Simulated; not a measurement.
## In6TeO12 (R-3): O_i (6-fold void), q = 0

How does the lattice of In6TeO12 (R-3) respond to O_i (6-fold void) at charge 0, and which states lie at the filling edge? The model is a cell of 57 host atoms with 1 O put in.

Method: plane-wave PAW DFT, LDA and r2SCAN; relaxation and single points of a defect supercell.

### Step 1. The structure

The cell holds 58 atoms: 18 In, 3 Te and 37 O. Cell: a = 9.389 Å, b = 9.389 Å, c = 8.938 Å, α = 90.0°, β = 90.0°, γ = 120.0°. It derives from In6TeO12 (space group R-3). Nearest the centre at fractional (0.000, 1.000, 0.500): O58 at 0.00 Å, O39 at 2.18 Å, O49 at 2.18 Å, O40 at 2.18 Å, O36 at 2.18 Å, O55 at 2.18 Å, O33 at 2.18 Å, In13 at 2.56 Å.

Screening for the image-charge correction: ε∞ = (4.84, 4.84, 4.75), ε0 = (15.58, 15.58, 14.15), computed on the host (DFPT, LDA).

The cell's shortest repeat is 8.9 Å.

### Step 2. Relaxing the atoms, LDA

Each atom starts 0.05 Å or so off its site in a random direction: a symmetric start keeps its symmetry, and would miss off-centre moves and Jahn–Teller distortions. Forces are taken at the zone centre alone.

A first try with fixed occupations did not converge (80 cycles in all, 21 s). This run has a Fermi–Dirac width of 0.01 eV.

q0.relax_smeared/input.yaml reads:

```yaml
crystal:
  lattice:
    - [9.38912535, 0.0, 0.0]
    - [-4.69456267, 8.13122107, 0.0]
    - [0.0, 0.0, 8.93815387]
  atoms:
    - { symbol: In, position: [0.08186484, 0.45211137, 0.31128852] }
    - { symbol: In, position: [0.41519817, 0.11877803, 0.97795518] }
    - { symbol: In, position: [0.7485315, 0.7854447, 0.64462185] }
    - { symbol: In, position: [0.2514685, 0.2145553, 0.35537815] }
    - { symbol: In, position: [0.58480183, 0.88122197, 0.02204482] }
    - { symbol: In, position: [0.91813516, 0.54788863, 0.68871148] }
    - { symbol: In, position: [0.29642014, 0.41519817, 0.02204482] }
    - { symbol: In, position: [0.62975347, 0.08186484, 0.68871148] }
    - { symbol: In, position: [0.9630868, 0.7485315, 0.35537815] }
    - { symbol: In, position: [0.0369132, 0.2514685, 0.64462185] }
    - { symbol: In, position: [0.37024653, 0.91813516, 0.31128852] }
    - { symbol: In, position: [0.70357986, 0.58480183, 0.97795518] }
    - { symbol: In, position: [0.2145553, 0.9630868, 0.64462185] }
    - { symbol: In, position: [0.54788863, 0.62975347, 0.31128852] }
    - { symbol: In, position: [0.88122197, 0.29642014, 0.97795518] }
    - { symbol: In, position: [0.11877803, 0.70357986, 0.02204482] }
    - { symbol: In, position: [0.45211137, 0.37024653, 0.68871148] }
    - { symbol: In, position: [0.7854447, 0.0369132, 0.35537815] }
    - { symbol: Te, position: [0.0, 0.0, 0.0] }
    - { symbol: Te, position: [0.33333333, 0.66666667, 0.66666667] }
    - { symbol: Te, position: [0.66666667, 0.33333333, 0.33333333] }
    - { symbol: O, position: [0.30300262, 0.47972085, 0.78256286] }
    - { symbol: O, position: [0.63633595, 0.14638752, 0.44922953] }
    - { symbol: O, position: [0.96966929, 0.81305419, 0.1158962] }
    - { symbol: O, position: [0.14638752, 0.51005157, 0.55077047] }
    - { symbol: O, position: [0.47972085, 0.17671823, 0.21743714] }
    - { symbol: O, position: [0.81305419, 0.8433849, 0.8841038] }
    - { symbol: O, position: [0.17671823, 0.69699738, 0.78256286] }
    - { symbol: O, position: [0.51005157, 0.36366405, 0.44922953] }
    - { symbol: O, position: [0.8433849, 0.03033071, 0.1158962] }
    - { symbol: O, position: [0.31028737, 0.44558428, 0.27001984] }
    - { symbol: O, position: [0.6436207, 0.11225095, 0.93668651] }
    - { symbol: O, position: [0.97695404, 0.77891761, 0.60335318] }
    - { symbol: O, position: [0.11225095, 0.46863024, 0.06331349] }
    - { symbol: O, position: [0.44558428, 0.13529691, 0.72998016] }
    - { symbol: O, position: [0.77891761, 0.80196357, 0.39664682] }
    - { symbol: O, position: [0.13529691, 0.68971263, 0.27001984] }
    - { symbol: O, position: [0.46863024, 0.3563793, 0.93668651] }
    - { symbol: O, position: [0.80196357, 0.02304596, 0.60335318] }
    - { symbol: O, position: [0.22108239, 0.19803643, 0.60335318] }
    - { symbol: O, position: [0.55441572, 0.86470309, 0.27001984] }
    - { symbol: O, position: [0.88774905, 0.53136976, 0.93668651] }
    - { symbol: O, position: [0.18694581, 0.1566151, 0.1158962] }
    - { symbol: O, position: [0.52027915, 0.82328177, 0.78256286] }
    - { symbol: O, position: [0.85361248, 0.48994843, 0.44922953] }
    - { symbol: O, position: [0.1566151, 0.96966929, 0.8841038] }
    - { symbol: O, position: [0.48994843, 0.63633595, 0.55077047] }
    - { symbol: O, position: [0.82328177, 0.30300262, 0.21743714] }
    - { symbol: O, position: [0.19803643, 0.97695404, 0.39664682] }
    - { symbol: O, position: [0.53136976, 0.6436207, 0.06331349] }
    - { symbol: O, position: [0.86470309, 0.31028737, 0.72998016] }
    - { symbol: O, position: [0.03033071, 0.18694581, 0.8841038] }
    - { symbol: O, position: [0.36366405, 0.85361248, 0.55077047] }
    - { symbol: O, position: [0.69699738, 0.52027915, 0.21743714] }
    - { symbol: O, position: [0.02304596, 0.22108239, 0.39664682] }
    - { symbol: O, position: [0.3563793, 0.88774905, 0.06331349] }
    - { symbol: O, position: [0.68971263, 0.55441572, 0.72998016] }
    - { symbol: O, position: [0.0, 1.0, 0.5] }
  host:
    repeats: [1, 1, 1]
    atoms:
      - { symbol: In, position: [0.08186484, 0.45211137, 0.31128852] }
      - { symbol: In, position: [0.41519817, 0.11877803, 0.97795518] }
      # ... 55 more atoms of the perfect host
basis:
  ecutwfc: 420
  xc_grid: 2
hamiltonian:
  xc: lda
kpoints:
  mp_grid: { grid: [1, 1, 1] }
scf:
  occupations: { method: fermi_dirac, width: 0.01 }
  max_iter: 80
output:
  forces: true
  charged_corrections:
    epsilon: [4.84, 4.84, 4.75]
    static_epsilon: [15.58, 15.58, 14.15]
    defect_position: [0.0, 1.0, 0.5]
relax:
  f_tol: 0.02
  max_steps: 80
  random_displacement: { amplitude: 0.05, seed: 9544 }
checkpoint:
  write: "../q0.relax_smeared.run"
  compress: false
  write_wavefunctions: true
  write_every: 100000
```

On the command line:

```
$ dft run input.yaml --threads 4 --pin off --max-ram 6594MiB --backend cpu --events-out ev --progress --plain --runs-dir out
```

Numbers of over 12 decimals in the logs are rounded to 6 here.

The program printed:

```text
[... repeated set-up lines and file paths are left out, and long positions are rounded to six places ...]
Engine: dft, aarch64-unknown-linux-gnu
Pseudopotentials: kind: paw
Pseudopotential: In, paw, valence charge 13, recommended cutoff 420 eV (normal), In.paw
Pseudopotential: Te, paw, valence charge 16, recommended cutoff 420 eV (normal), Te.paw
Pseudopotential: O, paw, valence charge 6, recommended cutoff 420 eV (normal), O.paw
Functional definition: SPW92
  exchange = slater_x
  correlation = pw_c
Crystal: 58 atoms, lattice volume = 682.384 Å³
Basis set: ecut = 420 eV, 13385 PW (Γ), exchange–correlation on 128×128×120 points (8 copies of the dense FFT grid, shifted against one another)
Bands: 310, of which v1, the nominal top of the filled ones, is band 252 counted from 1 (251 counted from 0)
Symmetry: 1 space group operations
k-points: 1
Non-local potential: In, projectors of the file, l = 0: 2, l = 1: 2, l = 2: 2, l = 3: 2
Non-local potential: Te, projectors of the file, l = 0: 2, l = 1: 2, l = 2: 2, l = 3: 2
Non-local potential: O, projectors of the file, l = 0: 2, l = 1: 2, l = 2: 1
PAW form: soft (Blöchl's): semilocal exchange-correlation on the pseudo side does not see the compensation charge
PAW frozen core: In, regenerated for the run's functional, and the local potential with it (the file was generated under x = pbe(κ = 0.804, μ = 0.219515), c = pbe(β = 0.066725))
PAW frozen core: Te, regenerated for the run's functional, and the local potential with it (the file was generated under x = pbe(κ = 0.804, μ = 0.219515), c = pbe(β = 0.066725))
PAW frozen core: O, regenerated for the run's functional, and the local potential with it (the file was generated under x = pbe(κ = 0.804, μ = 0.219515), c = pbe(β = 0.066725))
PAW one-centre angular grid: In, 590 points (default); XC on 64 Gauss nodes
PAW one-centre angular grid: Te, 590 points (default); XC on 64 Gauss nodes
PAW one-centre angular grid: O, 110 points (default); XC on 64 Gauss nodes
Initial density: superposition of atomic densities (neutral atoms: chi_scale 0, normalization atom), corrected by the library's trained network
Initial wavefunctions: pseudopotential atomic-orbital guess
Functional: x = slater, c = lda
SCF iter   1: F=—  HF=-139244.495426 eV  |F-HF|=—  |Δ(HF+E_count)|=         —  Δρ=4.45e-2  dr2=2.17e1  ethr=1.77e-3  ⟨swp⟩=6.0  Hψ=1268  notcnv=0  defer=5
preconditioner: auto → Resta (q_TF=auto, 2.594 Å⁻¹)  ε∞=4.8  [insulator: Δε(μ)=0.359 eV  Ē_g=15.787 eV  σ=0.010 eV  W_gap=1.00  n_scr=198 (ndim 8)  ℏωp=30.9 eV  f_vac=0.032  D(μ)=0.00/eV (n_scr^D=0)  ε∞_Penn≈4.8]
SCF iter   2: F=—  HF=-139249.203558 eV  |F-HF|=—  |Δ(HF+E_count)|=    4.71e0  Δρ=7.14e-2  dr2=4.80e1  ethr=1.77e-3  ⟨swp⟩=3.0  Hψ=609  notcnv=0  defer=47
SCF iter   3: F=—  HF=-139244.325307 eV  |F-HF|=—  |Δ(HF+E_count)|=    4.88e0  Δρ=3.95e-2  dr2=1.31e1  ethr=1.77e-3  ⟨swp⟩=2.0  Hψ=598  notcnv=0  defer=51
SCF iter   4: F=—  HF=-139243.548648 eV  |F-HF|=—  |Δ(HF+E_count)|=   7.77e-1  Δρ=2.67e-2  dr2=2.95e0  ethr=1.77e-3  ⟨swp⟩=2.0  Hψ=565  notcnv=0  defer=51
SCF iter   5: F=—  HF=-139243.154913 eV  |F-HF|=—  |Δ(HF+E_count)|=   3.94e-1  Δρ=1.33e-2  dr2=5.74e-1  ethr=5.85e-4  ⟨swp⟩=2.0  Hψ=359  notcnv=0  defer=51
SCF iter   6: F=—  HF=-139243.169000 eV  |F-HF|=—  |Δ(HF+E_count)|=   1.41e-2  Δρ=2.24e-2  dr2=1.44e0  ethr=1.14e-4  ⟨swp⟩=2.0  Hψ=467  notcnv=0  defer=51  recentre
SCF iter   7: F=—  HF=-139243.111362 eV  |F-HF|=—  |Δ(HF+E_count)|=   5.76e-2  Δρ=1.62e-2  dr2=7.98e-1  ethr=1.14e-4  ⟨swp⟩=2.0  Hψ=260  notcnv=0  defer=51
SCF iter   8: F=—  HF=-139243.107908 eV  |F-HF|=—  |Δ(HF+E_count)|=   3.45e-3  Δρ=1.92e-2  dr2=7.99e-1  ethr=1.14e-4  ⟨swp⟩=3.0  Hψ=365  notcnv=0  defer=47
SCF iter   9: F=—  HF=-139243.085607 eV  |F-HF|=—  |Δ(HF+E_count)|=   2.23e-2  Δρ=7.75e-3  dr2=1.97e-1  ethr=1.14e-4  ⟨swp⟩=1.0  Hψ=263  notcnv=0  defer=47
SCF iter  10: F=—  HF=-139243.077071 eV  |F-HF|=—  |Δ(HF+E_count)|=   8.54e-3  Δρ=7.99e-3  dr2=1.31e-1  ethr=3.91e-5  ⟨swp⟩=2.0  Hψ=275  notcnv=0  defer=47
SCF iter  11: F=—  HF=-139243.074581 eV  |F-HF|=—  |Δ(HF+E_count)|=   2.49e-3  Δρ=6.59e-3  dr2=8.91e-2  ethr=2.60e-5  ⟨swp⟩=1.0  Hψ=263  notcnv=0  defer=47
SCF iter  12: F=—  HF=-139243.071612 eV  |F-HF|=—  |Δ(HF+E_count)|=   2.97e-3  Δρ=3.11e-3  dr2=1.98e-2  ethr=1.77e-5  ⟨swp⟩=1.0  Hψ=263  notcnv=0  defer=47
SCF iter  13: F=—  HF=-139243.070813 eV  |F-HF|=—  |Δ(HF+E_count)|=   7.99e-4  Δρ=1.21e-3  dr2=3.32e-3  ethr=3.92e-6  ⟨swp⟩=2.0  Hψ=265  notcnv=0  defer=47
SCF iter  14: F=—  HF=-139243.071518 eV  |F-HF|=—  |Δ(HF+E_count)|=   7.05e-4  Δρ=3.49e-4  dr2=2.65e-4  ethr=6.58e-7  ⟨swp⟩=1.0  Hψ=310  notcnv=0  defer=47
SCF iter  15: F=—  HF=-139243.071510 eV  |F-HF|=—  |Δ(HF+E_count)|=   8.18e-6  Δρ=5.45e-5  dr2=1.35e-5  ethr=5.25e-8  ⟨swp⟩=1.0  Hψ=263  notcnv=0  defer=47
SCF iter  16: F=—  HF=-139243.071510 eV  |F-HF|=—  |Δ(HF+E_count)|=   2.53e-7  Δρ=1.66e-4  dr2=6.97e-5  ethr=1.98e-9  ⟨swp⟩=4.0  Hψ=805  notcnv=0
SCF iter  17: F=—  HF=-139243.071509 eV  |F-HF|=—  |Δ(HF+E_count)|=   1.27e-6  Δρ=6.65e-5  dr2=1.08e-5  ethr=2.69e-9  ⟨swp⟩=2.0  Hψ=465  notcnv=0  defer=47
SCF iter  18: F=-139243.071508 eV  HF=-139243.071509 eV  |F-HF|=4.83e-7  |Δ(HF+E_count)|=   1.94e-7  Δρ=1.75e-5  dr2=7.84e-7  ethr=1.98e-9  ⟨swp⟩=2.0  Hψ=560  notcnv=0
SCF 1 converged in 18 iterations: F = -139243.071508 eV  dr2 = 7.84e-7
  greatest PAW one-centre occupation: 1.000 electrons in one spin orbital (limit 2), on the Te atom at site 18 (counted from 0), in its partial waves of l = 2
relax step   1: F+E_penalty+E_count = -139243.07150836 eV  Δ(F+E_penalty+E_count) = +0.000e0 eV  max|allowed force component| = 2.590e0 eV/Å  Δτ_max = 0.0000 Å  (18 SCF iters, dr2 threshold 1.00e-5 eV, accepted)
[... the SCF cycles and remarks between the steps are left out from here to the last step ...]
relax step   2: F+E_penalty+E_count = -139244.38843555 eV  Δ(F+E_penalty+E_count) = -1.317e0 eV  max|allowed force component| = 5.876e-1 eV/Å  Δτ_max = 0.1415 Å  (14 SCF iters, dr2 threshold 1.00e-4 eV, accepted)
relax step   3: F+E_penalty+E_count = -139244.73731430 eV  Δ(F+E_penalty+E_count) = -3.489e-1 eV  max|allowed force component| = 4.810e-1 eV/Å  Δτ_max = 0.2000 Å  (13 SCF iters, dr2 threshold 2.16e-5 eV, accepted)
relax step   4: F+E_penalty+E_count = -139244.91796417 eV  Δ(F+E_penalty+E_count) = -1.806e-1 eV  max|allowed force component| = 6.613e-1 eV/Å  Δτ_max = 0.2000 Å  (14 SCF iters, dr2 threshold 1.45e-5 eV, accepted)
relax step   5: F+E_penalty+E_count = -139245.10187428 eV  Δ(F+E_penalty+E_count) = -1.839e-1 eV  max|allowed force component| = 7.633e-1 eV/Å  Δτ_max = 0.1953 Å  (12 SCF iters, dr2 threshold 1.00e-4 eV, accepted)
relax step   6: F+E_penalty+E_count = -139245.33683280 eV  Δ(F+E_penalty+E_count) = -2.350e-1 eV  max|allowed force component| = 1.568e0 eV/Å  Δτ_max = 0.1950 Å  (10 SCF iters, dr2 threshold 1.00e-4 eV, accepted)
relax step   7: F+E_penalty+E_count = -139245.57244840 eV  Δ(F+E_penalty+E_count) = -2.356e-1 eV  max|allowed force component| = 1.326e0 eV/Å  Δτ_max = 0.2000 Å  (8 SCF iters, dr2 threshold 1.00e-4 eV, accepted)
relax step   8: F+E_penalty+E_count = -139246.07729166 eV  Δ(F+E_penalty+E_count) = -5.048e-1 eV  max|allowed force component| = 1.917e0 eV/Å  Δτ_max = 0.1942 Å  (7 SCF iters, dr2 threshold 1.00e-4 eV, accepted)
relax step   9: F+E_penalty+E_count = -139246.51168942 eV  Δ(F+E_penalty+E_count) = -4.344e-1 eV  max|allowed force component| = 1.420e0 eV/Å  Δτ_max = 0.1948 Å  (6 SCF iters, dr2 threshold 1.00e-4 eV, accepted)
relax step  10: F+E_penalty+E_count = -139246.84310923 eV  Δ(F+E_penalty+E_count) = -3.314e-1 eV  max|allowed force component| = 9.018e-1 eV/Å  Δτ_max = 0.2000 Å  (6 SCF iters, dr2 threshold 1.00e-4 eV, accepted)
relax step  11: F+E_penalty+E_count = -139247.07854101 eV  Δ(F+E_penalty+E_count) = -2.354e-1 eV  max|allowed force component| = 4.446e-1 eV/Å  Δτ_max = 0.1954 Å  (6 SCF iters, dr2 threshold 1.00e-4 eV, accepted)
relax step  12: F+E_penalty+E_count = -139247.15649858 eV  Δ(F+E_penalty+E_count) = -7.796e-2 eV  max|allowed force component| = 1.624e-1 eV/Å  Δτ_max = 0.2000 Å  (6 SCF iters, dr2 threshold 4.80e-5 eV, accepted)
relax step  13: F+E_penalty+E_count = -139247.16829290 eV  Δ(F+E_penalty+E_count) = -1.179e-2 eV  max|allowed force component| = 8.368e-2 eV/Å  Δτ_max = 0.0751 Å  (7 SCF iters, dr2 threshold 3.52e-6 eV, accepted)
relax step  14: F+E_penalty+E_count = -139247.17332815 eV  Δ(F+E_penalty+E_count) = -5.035e-3 eV  max|allowed force component| = 2.337e-2 eV/Å  Δτ_max = 0.0258 Å  (7 SCF iters, dr2 threshold 9.35e-7 eV, accepted)
SCF iter   1: F=—  HF=-139247.173953 eV  |F-HF|=—  |Δ(HF+E_count)|=         —  Δρ=1.29e-3  dr2=3.11e-3  ethr=7.18e-6  ⟨swp⟩=5.0  Hψ=755  notcnv=0  defer=51
SCF iter   2: F=—  HF=-139247.173278 eV  |F-HF|=—  |Δ(HF+E_count)|=   6.75e-4  Δρ=6.16e-4  dr2=6.34e-4  ethr=6.18e-7  ⟨swp⟩=2.0  Hψ=601  notcnv=0  defer=51
SCF iter   3: F=—  HF=-139247.173212 eV  |F-HF|=—  |Δ(HF+E_count)|=   6.57e-5  Δρ=2.41e-4  dr2=1.64e-4  ethr=1.26e-7  ⟨swp⟩=2.0  Hψ=496  notcnv=0  defer=51
SCF iter   4: F=—  HF=-139247.173183 eV  |F-HF|=—  |Δ(HF+E_count)|=   2.92e-5  Δρ=4.08e-5  dr2=7.76e-6  ethr=3.26e-8  ⟨swp⟩=2.0  Hψ=496  notcnv=0  defer=51
SCF iter   5: F=—  HF=-139247.174006 eV  |F-HF|=—  |Δ(HF+E_count)|=   8.23e-4  Δρ=1.60e-5  dr2=1.44e-6  ethr=1.54e-9  ⟨swp⟩=2.0  Hψ=496  notcnv=0  defer=51
SCF iter   6: F=—  HF=-139247.174006 eV  |F-HF|=—  |Δ(HF+E_count)|=   2.45e-7  Δρ=6.17e-6  dr2=2.19e-7  ethr=2.85e-10  ⟨swp⟩=2.0  Hψ=495  notcnv=0  defer=51
SCF iter   7: F=-139247.174006 eV  HF=-139247.174006 eV  |F-HF|=6.08e-9  |Δ(HF+E_count)|=   1.80e-8  Δρ=1.77e-6  dr2=1.90e-8  ethr=1.98e-11  ⟨swp⟩=4.0  Hψ=856  notcnv=0
SCF 15 converged in 7 iterations: F = -139247.174006 eV  dr2 = 1.90e-8
relax step  15: F+E_penalty+E_count = -139247.17400603 eV  Δ(F+E_penalty+E_count) = -6.779e-4 eV  max|allowed force component| = 7.828e-3 eV/Å  Δτ_max = 0.0104 Å  (7 SCF iters, accepted)
NSCF: frozen V_eff on 1 k-points
the band table was solved once a step of the walk had ended and its energy, with any forces and stress, was formed, with the checks that follow a solve (1179 applications of the Hamiltonian). They found nothing against the state; [...]
SCF converged after 7 iterations
Free energy (F): -139247.174006 eV
Harris-Foulkes:  -139247.174006 eV  (|F-HF|=6.08e-9)
Internal energy: -139247.174006 eV  (E = F + TS)
E sigma→0 (E₀):  -139247.174006 eV
Fermi energy:    10.356690 eV
--- Per-component energies (eV) ---
  E_band       = -388.945263
  E_kinetic    = 11479.318799
  E_local      = -32034.594403  (includes V_loc(G=0)·N_el)
  E_nonlocal   = 7685.893742
  E_hartree    = 13108.155334
  E_xc         = -6873.279764
  E_vxc        = -5562.304602  (∫ρ·V_xc dr)
  E_paw        = -91388.524037  (= ΣΔE_a)
  E_vpaw       = -8173.663946  (= ΣTr[D̂ρ^β])
  E_aug_tail   = 0.092348  (compensation charges beyond the density's cutoff)
  E_ewald      = -41234.979760
  E_core_change = 10.743734  (= ΣΔE_core)
  E_smearing   = -0.000000  (= −TS)
  E_closure    = -0.000000  (closes the sum)
  Σ components = -139247.174006   (vs F -139247.174006, Δ=0.00e0)
--- Forces (eV/Å), atoms counted from 1 ---
  atom   1  In     0.00082082     0.00057482     0.00293865
  atom   2  In    -0.00313379    -0.00064247     0.00080699
  atom   3  In     0.00230386    -0.00069022    -0.00216921
  [... 9 atoms left out ...]
  atom  13  In    -0.00564405    -0.00517788    -0.00240466
  [... 4 atoms left out ...]
  atom  18  In     0.00313574     0.00015370     0.00115489
  [... 14 atoms left out ...]
  atom  33  O      0.00066915    -0.00048969     0.00289845
  [... 2 atoms left out ...]
  atom  36  O     -0.00282051     0.00149230     0.00087488
  [... 2 atoms left out ...]
  atom  39  O     -0.00176779    -0.00081724    -0.00014518
  atom  40  O     -0.00163834     0.00207509     0.00036458
  [... 8 atoms left out ...]
  atom  49  O      0.00739478     0.00148853    -0.00304445
  [... 5 atoms left out ...]
  atom  55  O     -0.00096071    -0.00197969     0.00039923
  [... 2 atoms left out ...]
  atom  58  O     -0.00733993    -0.00251536    -0.00095123
  max |Σ_I F_I| component: 1.35e-5 eV/Å
--- Band table (eV) ---
  k-point 0: bands = ["-28.1066", "-28.0969", "-28.0733", "-28.0508", [... 302 left out ...] "19.8562", "20.0036", "20.0658", "20.1069"]
--- Relaxed structure (15 steps of the walk, 15 accepted, 0 SCFs on fresh bases) ---
  F+E_penalty+E_count = -139247.17400603 eV   max|allowed force component| = 7.828e-3 eV/Å
  atoms:
    - { symbol: In, position: [0.071730, 0.457844, 0.313858] }
    - { symbol: In, position: [0.417259, 0.121979, 0.980064] }
    - { symbol: In, position: [0.744746, 0.784555, 0.648857] }
    [... 9 atoms left out ...]
    - { symbol: In, position: [0.208486, 0.953123, 0.664865] }
    [... 4 atoms left out ...]
    - { symbol: In, position: [0.786310, 0.035275, 0.360813] }
    [... 14 atoms left out ...]
    - { symbol: O, position: [0.973600, 0.775556, 0.601974] }
    [... 2 atoms left out ...]
    - { symbol: O, position: [0.764199, 0.794320, 0.404341] }
    [... 2 atoms left out ...]
    - { symbol: O, position: [0.799835, 0.022730, 0.605450] }
    - { symbol: O, position: [0.216117, 0.199075, 0.607225] }
    [... 8 atoms left out ...]
    - { symbol: O, position: [0.250051, 0.998486, 0.432389] }
    [... 5 atoms left out ...]
    - { symbol: O, position: [0.016391, 0.232711, 0.403606] }
    [... 2 atoms left out ...]
    - { symbol: O, position: [0.101673, 0.976257, 0.362273] }
```

Run time: 75 s. Hardware: 4 threads of Arm Neoverse V2, shared host; peak memory 0.96 GiB; 4.6 min of CPU time.

Relaxation path:

```tsv
step	energy less that of the first step (eV)	largest force component (eV/Å)
1	0.0000	2.5896
2	-1.3169	0.5876
3	-1.6658	0.4810
4	-1.8465	0.6613
5	-2.0304	0.7633
6	-2.2653	1.5680
7	-2.5009	1.3265
8	-3.0058	1.9170
9	-3.4402	1.4204
10	-3.7716	0.9018
11	-4.0070	0.4446
12	-4.0850	0.1624
13	-4.0968	0.0837
14	-4.1018	0.0234
15	-4.1025	0.0078
```

The atoms that moved most (Å, from the sites as typed, ahead of the random displacement, the mean shift of all atoms taken out):

```tsv
atom	dx	dy	dz	length
O58	1.076	-0.191	-1.234	1.649
O49	0.397	0.177	0.316	0.538
In9	-0.161	-0.208	-0.051	0.268
In13	0.000	-0.079	0.178	0.195
O53	0.184	0.022	0.023	0.187
In4	-0.116	0.132	0.057	0.185
O47	-0.020	-0.153	0.054	0.164
O55	-0.107	0.096	0.059	0.156
```

The largest force component ends at 0.0078 eV/Å, within the tolerance of 0.02 eV/Å. The energy fell by 4.10 eV, counted from the randomly displaced start.

Neighbours of O58 at the end:

```tsv
atom	distance (Å)
O49	1.444
In4	2.074
In9	2.103
O43	2.672
O33	2.706
O24	2.712
O36	2.772
O40	2.842
O37	2.869
```

Among the atoms that came to bonding distance: O49–O58 1.44 Å (from 2.18).

(Part 1 of 2 ends here.)

[Logs are printed without paths, hosts, clocks, repeated set-up lines and the standing remarks that a program may print on its own settings, such as how far it seeks lower states.]

[Hosts, paths, dates, database ids (printed as entryN), source tags and the programs' standing remarks are cut or masked in the printed files.]

[A defect's name tells the site on which it was built; relaxed atoms can leave that site.]

[For some hosts the program warned that the k-mesh of the response run may be too coarse for force constants and the static dielectric constant; such warnings are not shown here.]
